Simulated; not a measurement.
**Lattice dynamics of SnTe (Fm-3m)**

Wanted: phonon frequencies of SnTe (Fm-3m) and what follows from them.

Calculated with an electronic-structure code; DFT PBEsol, scalar-relativistic, plane waves, PAW; PAW set soft_1.

The database entry behind the starting cell differs from later determinations by our own check (about 0.3 % short), so it need not match the best structure at ambient conditions.

## (1) Starting point

It takes space group Fm-3m (No. 225, cubic). Conventional cell: a = 6.302 Å, b = 6.302 Å, c = 6.302 Å, α = 90.00°, β = 90.00°, γ = 90.00°. Nearest to Sn lie 6 Te at 3.15 Å. Nearest to Te lie 6 Sn at 3.15 Å. Farther neighbours and most contacts between anions are not listed.

Coordinates:

```cif
data_structure
_symmetry_space_group_name_H-M 'Fm-3m'
_symmetry_Int_Tables_number 225
_cell_length_a 6.3017
_cell_length_b 6.3017
_cell_length_c 6.3017
_cell_angle_alpha 90.000
_cell_angle_beta 90.000
_cell_angle_gamma 90.000
_cell_volume 250.25
loop_
_atom_site_label
_atom_site_type_symbol
_atom_site_symmetry_multiplicity
_atom_site_Wyckoff_symbol
_atom_site_fract_x
_atom_site_fract_y
_atom_site_fract_z
_atom_site_occupancy
Sn1 Sn 4 a 0.00000 0.00000 0.00000 1
Te1 Te 4 b 0.50000 0.00000 0.00000 1
```

## (2) Relaxation

Harmonic phonons are second derivatives at a point where the forces vanish, and they are wanted at zero stress, so atoms and cell are relaxed first.

Contents of input.yaml:

```yaml
crystal:
  lattice:
    - [0.0, 3.15085, 3.15085]
    - [3.15085, 0.0, 3.15085]
    - [3.15085, 3.15085, 0.0]
  atoms:
    - { symbol: Sn, position: [0.0, 0.0, 0.0] }
    - { symbol: Te, position: [0.5, 0.5, 0.5] }
kpoints:
  mp_grid: { grid: [10, 10, 10] }
hamiltonian:
  xc: pbesol
  pseudopotentials: { kind: paw, paw: { folder: soft_1 }, xc_functional: pbe }
scf:
  occupations: { method: gaussian, width: 0.01 }
output:
  forces: true
  stress: true
  eigenvalues: true
relax:
  adjacent_minimum: "off"
  f_tol: 0.005
  max_steps: 80
  cell: { stress_tol: 0.05 }
```

The run is started by

```sh
$ dft run input.yaml --threads 4 --pin off --max-ram 8192MiB --backend cpu --events-out ev --progress --plain --runs-dir out
```

Numbers of over 12 decimals in the logs are rounded to 6 here.

Output:

```text
Engine: dft, aarch64-unknown-linux-gnu
Pseudopotentials: kind: paw
Pseudopotential: Sn, paw, valence charge 14, recommended cutoff 420 eV (normal), soft_1/Sn.paw
Pseudopotential: Te, paw, valence charge 16, recommended cutoff 420 eV (normal), soft_1/Te.paw
Functional definition: PBEsol
  exchange = pbesol_x
  correlation = pbesol_c
Crystal: 2 atoms, lattice volume = 62.562 Å³
Basis set: ecut = 420 eV, 1243 PW (Γ), exchange–correlation on 60×60×60 points (8 copies of the dense FFT grid, shifted against one another)
Bands: 19, of which v1, the nominal top of the filled ones, is band 15 counted from 1 (14 counted from 0)
Symmetry: 48 space group operations
Space group: Fm-3m (ITA 225), of the structure as read, at distance tolerance 4.0e-5 Å
k-points: 47 of 1000
Non-local potential: Sn, projectors of the file, l = 0: 2, l = 1: 2, l = 2: 2, l = 3: 1
Non-local potential: Te, projectors of the file, l = 0: 2, l = 1: 2, l = 2: 2, l = 3: 1
PAW form: soft (Blöchl's): semilocal exchange-correlation on the pseudo side does not see the compensation charge
PAW frozen core: Sn, regenerated for the run's functional, and the local potential with it (the file was generated under x = pbe(κ = 0.804, μ = 0.219515), c = pbe(β = 0.066725))
PAW frozen core: Te, regenerated for the run's functional, and the local potential with it (the file was generated under x = pbe(κ = 0.804, μ = 0.219515), c = pbe(β = 0.066725))
PAW one-centre angular grid: Sn, 590 points (default); XC on 64 Gauss nodes
PAW one-centre angular grid: Te, 590 points (default); XC on 64 Gauss nodes
Initial density: superposition of atomic densities (chi_scale 0.1, normalization cell, long waves kept (reshape's long-wave potential 0.00 eV rms))
Initial wavefunctions: pseudopotential atomic-orbital guess
Functional: x = pbesol(κ = 0.804, μ = 0.123457), c = pbesol(β = 0.046)
SCF iter   1: F=—  HF=-12852.013088 eV  |F-HF|=—  |Δ(HF+E_count)|=         —  Δρ=1.07e-2  dr2=7.16e-2  ethr=3.10e-3  ⟨swp⟩=7.5  Hψ=5144  notcnv=0
preconditioner: auto → none  [insulator: Δε(μ)=0.154 eV  Ē_g=8.670 eV  σ=0.010 eV  W_gap=1.00  n_scr=14 (ndim 8)  ℏωp=14.8 eV  f_vac=0.000  D(μ)=0.00/eV (n_scr^D=0)  ε∞_Penn≈3.9]
SCF iter   2: F=—  HF=-12852.007305 eV  |F-HF|=—  |Δ(HF+E_count)|=   5.78e-3  Δρ=5.36e-3  dr2=1.89e-2  ethr=2.39e-4  ⟨swp⟩=2.0  Hψ=1455  notcnv=0
SCF iter   3: F=—  HF=-12852.007176 eV  |F-HF|=—  |Δ(HF+E_count)|=   1.29e-4  Δρ=4.22e-4  dr2=4.70e-5  ethr=6.29e-5  ⟨swp⟩=3.3  Hψ=1715  notcnv=0
SCF iter   4: F=—  HF=-12852.007189 eV  |F-HF|=—  |Δ(HF+E_count)|=   1.30e-5  Δρ=1.32e-4  dr2=9.82e-6  ethr=1.57e-7  ⟨swp⟩=2.2  Hψ=1752  notcnv=0
SCF iter   5: F=—  HF=-12852.007182 eV  |F-HF|=—  |Δ(HF+E_count)|=   7.06e-6  Δρ=2.44e-5  dr2=1.09e-7  ethr=3.27e-8  ⟨swp⟩=2.0  Hψ=1598  notcnv=0
SCF iter   6: F=-12852.007182 eV  HF=-12852.007182 eV  |F-HF|=7.06e-9  |Δ(HF+E_count)|=   3.31e-7  Δρ=6.21e-6  dr2=1.57e-8  ethr=3.33e-10  ⟨swp⟩=6.6  Hψ=4374  notcnv=0
SCF 1 converged in 6 iterations: F = -12852.007182 eV  dr2 = 1.57e-8
  greatest PAW one-centre occupation: 0.998 electrons in one spin orbital (limit 2), on the Te atom at site 1 (counted from 0), in its partial waves of l = 2
relax step   1: F+E_penalty+E_count = -12852.00718223 eV  Δ(F+E_penalty+E_count) = +0.000e0 eV  max|allowed force component| = 1.762e-29 eV/Å  Δτ_max = 0.0000 Å  P = -0.300 GPa  Ω = 62.562 Å³  (6 SCF iters, dr2 threshold 1.00e-7 eV, accepted)
Crystal: 2 atoms, lattice volume = 62.017 Å³
Initial density: handed on by an earlier stage of this run
Initial wavefunctions: those handed on with the density
iter 1 solved again at ethr=4.41e-7 eV; its pass at ethr=3.10e-3 eV (dr2=1.32e-4 eV) is discarded
SCF iter   1: F=—  HF=-12852.007592 eV  |F-HF|=—  |Δ(HF+E_count)|=         —  Δρ=2.32e-4  dr2=7.06e-5  ethr=4.41e-7  ⟨swp⟩=3.0  Hψ=6246  notcnv=0
preconditioner: auto → none  [insulator: Δε(μ)=0.168 eV  Ē_g=8.686 eV  σ=0.010 eV  W_gap=1.00  n_scr=14 (ndim 8)  ℏωp=14.9 eV  f_vac=0.004  D(μ)=0.00/eV (n_scr^D=0)  ε∞_Penn≈3.9]
SCF iter   2: F=—  HF=-12852.007578 eV  |F-HF|=—  |Δ(HF+E_count)|=   1.43e-5  Δρ=1.11e-4  dr2=1.45e-5  ethr=2.35e-7  ⟨swp⟩=1.3  Hψ=905  notcnv=0
iter 3 did not close the SCF: its close was put off for the readings that it lacked (scf_convergence_deferred on its scf_iter line)
SCF iter   3: F=-12852.007575 eV  HF=-12852.007575 eV  |F-HF|=3.36e-8  |Δ(HF+E_count)|=   2.48e-6  Δρ=9.39e-6  dr2=2.46e-8  ethr=4.84e-8  ⟨swp⟩=2.0  Hψ=1082  notcnv=0
iter 4 did not close the SCF: its close was put off for the readings that it lacked (scf_convergence_deferred on its scf_iter line)
SCF iter   4: F=-12852.007575 eV  HF=-12852.007575 eV  |F-HF|=2.39e-9  |Δ(HF+E_count)|=   3.29e-8  Δρ=2.64e-6  dr2=2.13e-9  ethr=8.21e-11  ⟨swp⟩=2.5  Hψ=1607  notcnv=0
iter 5 did not close the SCF: its close was put off for the readings that it lacked (scf_convergence_deferred on its scf_iter line)
SCF iter   5: F=-12852.007575 eV  HF=-12852.007575 eV  |F-HF|=2.86e-10  |Δ(HF+E_count)|=   3.13e-9  Δρ=5.01e-7  dr2=2.69e-10  ethr=7.12e-12  ⟨swp⟩=2.0  Hψ=1363  notcnv=0
SCF iter   6: F=-12852.007575 eV  HF=-12852.007575 eV  |F-HF|=3.64e-12  |Δ(HF+E_count)|=  1.22e-10  Δρ=7.99e-8  dr2=6.41e-12  ethr=1.00e-12  ⟨swp⟩=1.4  Hψ=2473  notcnv=0
SCF 2 converged in 6 iterations: F = -12852.007575 eV  dr2 = 6.41e-12
relax step   2: F+E_penalty+E_count = -12852.00757536 eV  Δ(F+E_penalty+E_count) = -3.931e-4 eV  max|allowed force component| = 4.782e-30 eV/Å  Δτ_max = 0.0000 Å  P = +0.111 GPa  Ω = 62.017 Å³  energy of the carried Pulay correction = +6.522e-5 eV  (6 SCF iters, dr2 threshold 2.00e-7 eV, accepted)
Crystal: 2 atoms, lattice volume = 62.163 Å³
iter 1 solved again at ethr=3.05e-8 eV; its pass at ethr=3.10e-3 eV (dr2=9.15e-6 eV) is discarded
SCF iter   1: F=—  HF=-12852.007609 eV  |F-HF|=—  |Δ(HF+E_count)|=         —  Δρ=6.31e-5  dr2=5.24e-6  ethr=3.05e-8  ⟨swp⟩=3.0  Hψ=6078  notcnv=0
preconditioner: auto → none  [insulator: Δε(μ)=0.160 eV  Ē_g=8.676 eV  σ=0.010 eV  W_gap=1.00  n_scr=14 (ndim 8)  ℏωp=14.9 eV  f_vac=0.005  D(μ)=0.00/eV (n_scr^D=0)  ε∞_Penn≈3.9]
SCF iter   2: F=—  HF=-12852.007608 eV  |F-HF|=—  |Δ(HF+E_count)|=   9.72e-7  Δρ=3.02e-5  dr2=1.07e-6  ethr=1.75e-8  ⟨swp⟩=1.3  Hψ=906  notcnv=0
iter 3 did not close the SCF: its close was put off for the readings that it lacked (scf_convergence_deferred on its scf_iter line)
SCF iter   3: F=-12852.007608 eV  HF=-12852.007608 eV  |F-HF|=2.64e-9  |Δ(HF+E_count)|=   1.79e-7  Δρ=2.59e-6  dr2=1.82e-9  ethr=3.57e-9  ⟨swp⟩=2.0  Hψ=1092  notcnv=0
iter 4 did not close the SCF: its close was put off for the readings that it lacked (scf_convergence_deferred on its scf_iter line)
SCF iter   4: F=-12852.007608 eV  HF=-12852.007608 eV  |F-HF|=1.93e-10  |Δ(HF+E_count)|=   2.91e-9  Δρ=7.05e-7  dr2=1.47e-10  ethr=6.06e-12  ⟨swp⟩=2.9  Hψ=1701  notcnv=0
iter 5 did not close the SCF: its close was put off for the readings that it lacked (scf_convergence_deferred on its scf_iter line)
SCF iter   5: F=-12852.007608 eV  HF=-12852.007608 eV  |F-HF|=2.18e-11  |Δ(HF+E_count)|=  2.38e-10  Δρ=1.19e-7  dr2=1.74e-11  ethr=1.00e-12  ⟨swp⟩=2.0  Hψ=1360  notcnv=0
SCF iter   6: F=-12852.007608 eV  HF=-12852.007608 eV  |F-HF|=3.64e-12  |Δ(HF+E_count)|=  9.09e-12  Δρ=2.11e-8  dr2=2.31e-13  ethr=1.00e-12  ⟨swp⟩=1.7  Hψ=2122  notcnv=0
SCF 3 converged in 6 iterations: F = -12852.007608 eV  dr2 = 2.31e-13
relax step   3: F+E_penalty+E_count = -12852.00760785 eV  Δ(F+E_penalty+E_count) = -3.249e-5 eV  max|allowed force component| = 1.364e-29 eV/Å  Δτ_max = 0.0000 Å  P = -0.001 GPa  Ω = 62.163 Å³  energy of the carried Pulay correction = +4.762e-5 eV  (6 SCF iters, dr2 threshold 3.08e-8 eV, accepted)
Initial wavefunctions: pseudopotential atomic-orbital guess (no wavefunctions were taken with the density)
iter 1 solved again at ethr=1.50e-7 eV; its pass at ethr=3.10e-3 eV (dr2=4.50e-5 eV) is discarded
SCF iter   1: F=—  HF=-12852.007555 eV  |F-HF|=—  |Δ(HF+E_count)|=         —  Δρ=5.23e-6  dr2=3.12e-9  ethr=1.50e-7  ⟨swp⟩=3.0  Hψ=7814  notcnv=0
eigensolver tolerance schedule: the retry pair's looser diagonalisation over-reported the residual by 14411.17 of it (diagonalisation noise at 2.30 of the residual, at the tolerance the schedule requests for it); recorded, not acted on — ethr = c·dr2/N_el stays at c = 1.0e-1
SCF iter   2: F=—  HF=-12852.007557 eV  |F-HF|=—  |Δ(HF+E_count)|=   2.22e-6  Δρ=2.50e-6  dr2=7.00e-10  ethr=1.04e-11  ⟨swp⟩=3.2  Hψ=2078  notcnv=0
SCF iter   3: F=—  HF=-12852.007557 eV  |F-HF|=—  |Δ(HF+E_count)|=  7.51e-10  Δρ=3.66e-7  dr2=5.14e-11  ethr=2.33e-12  ⟨swp⟩=2.0  Hψ=1598  notcnv=0
iter 4 did not close the SCF: its close was put off for the readings that it lacked (scf_convergence_deferred on its scf_iter line)
SCF iter   4: F=-12852.007557 eV  HF=-12852.007557 eV  |F-HF|=7.28e-12  |Δ(HF+E_count)|=  1.82e-11  Δρ=1.30e-7  dr2=3.86e-12  ethr=1.00e-12  ⟨swp⟩=2.0  Hψ=1264  notcnv=0
iter 5 did not close the SCF: its close was put off for the readings that it lacked (scf_convergence_deferred on its scf_iter line)
SCF iter   5: F=-12852.007557 eV  HF=-12852.007557 eV  |F-HF|=3.64e-12  |Δ(HF+E_count)|=  1.09e-11  Δρ=4.32e-8  dr2=8.78e-13  ethr=1.00e-12  ⟨swp⟩=1.0  Hψ=893  notcnv=0
iter 6 did not close the SCF: its close was put off for the readings that it lacked (scf_convergence_deferred on its scf_iter line)
SCF iter   6: F=-12852.007557 eV  HF=-12852.007557 eV  |F-HF|=0.00e0  |Δ(HF+E_count)|=  7.28e-12  Δρ=7.84e-9  dr2=2.43e-14  ethr=1.00e-12  ⟨swp⟩=1.0  Hψ=893  notcnv=0
iter 7 did not close the SCF: its close was put off for the readings that it lacked (scf_convergence_deferred on its scf_iter line)
SCF iter   7: F=-12852.007557 eV  HF=-12852.007557 eV  |F-HF|=3.64e-12  |Δ(HF+E_count)|=  7.28e-12  Δρ=1.19e-9  dr2=3.86e-16  ethr=1.00e-12  ⟨swp⟩=1.0  Hψ=893  notcnv=0
SCF iter   8: F=-12852.007557 eV  HF=-12852.007557 eV  |F-HF|=0.00e0  |Δ(HF+E_count)|=  3.64e-12  Δρ=2.37e-10  dr2=6.16e-17  ethr=1.00e-12  ⟨swp⟩=3.1  Hψ=2657  notcnv=0
SCF 4 converged in 8 iterations: F = -12852.007557 eV  dr2 = 6.16e-17
relax step   4: F+E_penalty+E_count = -12852.00755732 eV  Δ(F+E_penalty+E_count) = +5.052e-5 eV  max|allowed force component| = 5.884e-30 eV/Å  Δτ_max = 0.0000 Å  P = -0.001 GPa  Ω = 62.163 Å³  stress off target by 1.30e-3 GPa  SCF on the basis re-selected at this cell (its energy is not comparable with the rows above)  (8 SCF iters)
basis re-selected at this cell: Δ(F+E_penalty+E_count) = +5.052e-5 eV, ΔP = -0.000 GPa vs the last step (what re-selecting the basis moved, of the pressure what is left beyond the Pulay correction that the steps carried, after the strain that the cell walked since its last selection, with what the two solves' SCF thresholds leave and, on support functions, any second-order correction that the steps lacked; it is no m [...]
SCF converged after 8 iterations
Free energy (F): -12852.007557 eV
Harris-Foulkes:  -12852.007557 eV  (|F-HF|=0.00e0)
Internal energy: -12852.007557 eV  (E = F + TS)
E sigma→0 (E₀):  -12852.007557 eV
Fermi energy:    9.672372 eV
--- Per-component energies (eV) ---
  E_band       = -353.589892
  E_kinetic    = 339.401816
  E_local      = -2674.129834  (includes V_loc(G=0)·N_el)
  E_nonlocal   = 215.543725
  E_hartree    = 1333.079095
  E_xc         = -246.436853
  E_vxc        = -182.423334  (∫ρ·V_xc dr)
  E_paw        = -8888.383291  (= ΣΔE_a)
  E_vpaw       = -718.140834  (= ΣTr[D̂ρ^β])
  E_aug_tail   = 0.000378  (compensation charges beyond the density's cutoff)
  E_ewald      = -2931.742245
  E_core_change = 0.659651  (= ΣΔE_core)
  E_smearing   = -0.000000  (= −TS)
  E_closure    = 0.000000  (closes the sum)
  Σ components = -12852.007557   (vs F -12852.007557, Δ=0.00e0)
--- Forces (eV/Å), atoms counted from 1 ---
  atom   1  Sn    -0.00000000     0.00000000     0.00000000
  atom   2  Te     0.00000000    -0.00000000     0.00000000
  max |Σ_I F_I| component: 9.27e-30 eV/Å
--- Stress (GPa, compression-positive) ---
       -0.001298      -0.000000      -0.000000
       -0.000000      -0.001298       0.000000
       -0.000000       0.000000      -0.001298
  P = ⅓ Tr σ = -0.0013 GPa (-0.013 kbar)
--- Band table (eV; the first three rows and the last of 47) ---
  k-point 0: bands = [... 11 lower, 4.9523, 7.4974, 7.4974, 7.4974, 12.9945, 12.9945, 12.9945, 14.3748]
  k-point 1: bands = [... 11 lower, 4.4604, 7.5114, 7.5114, 7.8496, 12.5207, 12.5207, 12.5347, 14.2913]
  k-point 2: bands = [... 11 lower, 3.4700, 7.5608, 7.5608, 8.4341, 11.6387, 11.6387, 11.6794, 14.4363]
  k-point 46: bands = [... 11 lower, 2.3049, 4.5057, 5.0520, 8.3100, 11.0670, 13.4955, 14.8875, 15.2777]
--- Relaxed structure (3 steps of the walk, 3 accepted, 1 SCFs on fresh bases) ---
  F+E_penalty+E_count = -12852.00755732 eV   max|allowed force component| = 5.884e-30 eV/Å   (the final SCF, on the basis selected at the relaxed cell)
  cell:  # Å, volume = 62.1630 Å³
    - [0, 3.144131, 3.144131]
    - [3.144131, 0, 3.144131]
    - [3.144131, 3.144131, 0]
  atoms:
    - { symbol: Sn, position: [0, 0, 0] }
    - { symbol: Te, position: [0.5, 0.5, 0.5] }
```

Wall time 3.2 s (4 threads of Arm Neoverse V2, shared host); peak memory 0.38 GiB.

Step by step:

| step | energy less that of the first step (eV) | largest force component (eV/Å) | pressure (GPa) | volume (Å³) |
| --- | --- | --- | --- | --- |
| 1 | 0.0000 | 0.0000 | -0.30 | 62.56 |
| 2 | -0.0004 | 0.0000 | 0.11 | 62.02 |
| 3 | -0.0004 | 0.0000 | 0.00 | 62.16 |
| 4* | -0.0004 | 0.0000 | 0.00 | 62.16 |

Relaxation steps marked * repeat the geometry before them on a plane-wave basis chosen anew for their cell, so energy and pressure can jump there.

Forces are held to the 48 operations that the run works with; a distortion that breaks them can't arise in this run.

| conventional cell, symmetrised | before | after | change |
| --- | --- | --- | --- |
| a (Å) | 6.302 | 6.288 | -0.2 % |
| b (Å) | 6.302 | 6.288 | -0.2 % |
| c (Å) | 6.302 | 6.288 | -0.2 % |
| volume (Å³/atom) | 31.28 | 31.08 | -0.6 % |

Final coordinates:

```xyz
2
Lattice="0.0000 3.1441 3.1441 3.1441 0.0000 3.1441 3.1441 3.1441 0.0000" Properties=species:S:1:pos:R:3 pbc="T T T"
Sn    0.0000    0.0000    0.0000
Te    3.1441    3.1441    3.1441
```

Numbers from this step:

```yaml
pressure: -0.001298 GPa
gap_on_the_k_mesh: 0.1604 eV
volume_per_atom: 31.08 Å³
direct_gap_on_mesh: 0.1604 eV
```

In this step the volume went from 31.28 to 31.08 Å³/atom.

## (3) Tight relaxation

Phonons need a cell at rest on their own settings, so the relaxation is repeated with tight tolerances on forces and stress on the k mesh and occupations of the first response run.

input.yaml, the sections that differ from step 2:

```yaml
crystal:
  lattice:
    - [0.0, 3.1441310493, 3.1441310493]
    - [3.1441310493, 0.0, 3.1441310493]
    - [3.1441310493, 3.1441310493, 0.0]
  atoms:
    - { symbol: Sn, position: [0.0, 0.0, 0.0] }
    - { symbol: Te, position: [0.5, 0.5, 0.5] }
kpoints:
  mp_grid: { grid: [12, 12, 12] }
relax:
  adjacent_minimum: "off"
  f_tol: 0.001
  max_steps: 60
  cell: { stress_tol: 0.01 }
# hamiltonian, scf, output: as in step 2
```

Output:

```text
[...]
Crystal: 2 atoms, lattice volume = 62.163 Å³
Basis set: ecut = 420 eV, 1243 PW (Γ), exchange–correlation on 60×60×60 points (8 copies of the dense FFT grid, shifted against one another)
Bands: 19, of which v1, the nominal top of the filled ones, is band 15 counted from 1 (14 counted from 0)
Symmetry: 48 space group operations
[...]
k-points: 72 of 1728
[...]
k-point 71: bands = [... 11 lower, 2.2395, 4.7645, 4.7645, 8.8331, 10.4732, 14.2282, 14.2282, 15.7201]
--- Relaxed structure (1 steps of the walk, 1 accepted, 1 SCFs on fresh bases) ---
[...]
cell:  # Å, volume = 62.1630 Å³
    - [0.0, 3.1441310493, 3.1441310493]
    - [3.1441310493, 0.0, 3.1441310493]
    - [3.1441310493, 3.1441310493, 0.0]
  atoms:
    - { symbol: Sn, position: [0.0, 0.0, 0.0] }
    - { symbol: Te, position: [0.5, 0.5, 0.5] }
[key lines of the parts left out:]
SCF converged after 9 iterations
Free energy (F): -12852.007747 eV
Fermi energy:    9.673011 eV
P = ⅓ Tr σ = 0.0063 GPa (0.063 kbar)
```

Elapsed: 2.7 s, on 4 threads; peak memory 0.4 GiB; 9.6 s of CPU time.

Little changed from the start: no atom moved by 0.005 Å and no cell edge by 0.1 %.

Numbers from this step:

| Item | Value |
| --- | --- |
| pressure | 0.006331 GPa |
| gap on the k-mesh | 0.1605 eV |
| direct gap on mesh | 0.1605 eV |

The forces vanish by symmetry and the pressure is 0.006 GPa, within the tolerances set. The cell now holds 31.08 Å³/atom.

(Part 1 of 2 ends here.)

[Logs are printed without paths, hosts, clocks, repeated set-up lines and the standing remarks that a program may print on its own settings, such as how far it seeks lower states.]

[Hosts, paths, dates, database ids (printed as entryN), source tags and the programs' standing remarks are cut or masked in the printed files.]
